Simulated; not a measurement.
# Direct or indirect: HfS2 (P-3m1)

```xyz
3
Lattice="3.6397 0.0000 0.0000 -1.8198 3.1520 0.0000 0.0000 0.0000 6.0556" Properties=species:S:1:pos:R:3 pbc="T T T"
Hf    0.0000    0.0000    0.0000
S     0.0000    2.1014    1.4294
S     1.8198    1.0507    4.6262
```

Method: PBE, independent particles, without spin-orbit coupling, line width 0.15 eV (Gaussian). The band structure gives a fundamental gap of 1.18 eV. The spectrum of vertical transitions near the edge:

```tsv
E (eV)	Im ε, E ∥ xy	Im ε, E ∥ z
0.72	0.00	0.00
0.84	0.00	0.00
0.96	0.00	0.00
1.08	0.00	0.00
1.20	0.00	0.00
1.32	0.00	0.00
1.44	0.00	0.00
1.56	0.00	0.00
1.68	0.01	0.03
1.80	0.14	0.33
1.92	0.98	1.62
2.04	3.45	3.70
2.16	7.37	5.18
2.28	11.92	5.35
2.40	17.78	4.92
2.52	24.36	4.43
2.64	26.87	4.08
2.76	22.49	4.08
2.88	15.90	4.22
3.00	11.39	4.15
3.12	8.86	3.89
```

Problem. Is the gap direct or indirect, and about where do vertical transitions set in?

Solution. Indirect, by the band path, whose least direct gap is 1.98 eV. The curves fit this: they stay near zero above 1.18 eV and rise only from about 2.0 eV, though a forbidden direct transition would look alike. Lines are broadened by 0.15 eV, which spreads the edge, and phonons, which would give weak absorption from the fundamental gap up, are left out.

What the underlying runs cost (PBE, HfS2, 3 atoms, k-mesh 7×7×4, cutoff 420 eV), all on 4 threads of Arm Neoverse V2, shared host:

| run | dense mesh | wall time |
| --- | --- | --- |
| SCF and bands | – | 1.2 s |
| SCF and optical response | 12×12×6 | 37 s |

[Logs are printed without paths, hosts, clocks, repeated set-up lines and the standing remarks that a program may print on its own settings, such as how far it seeks lower states.]
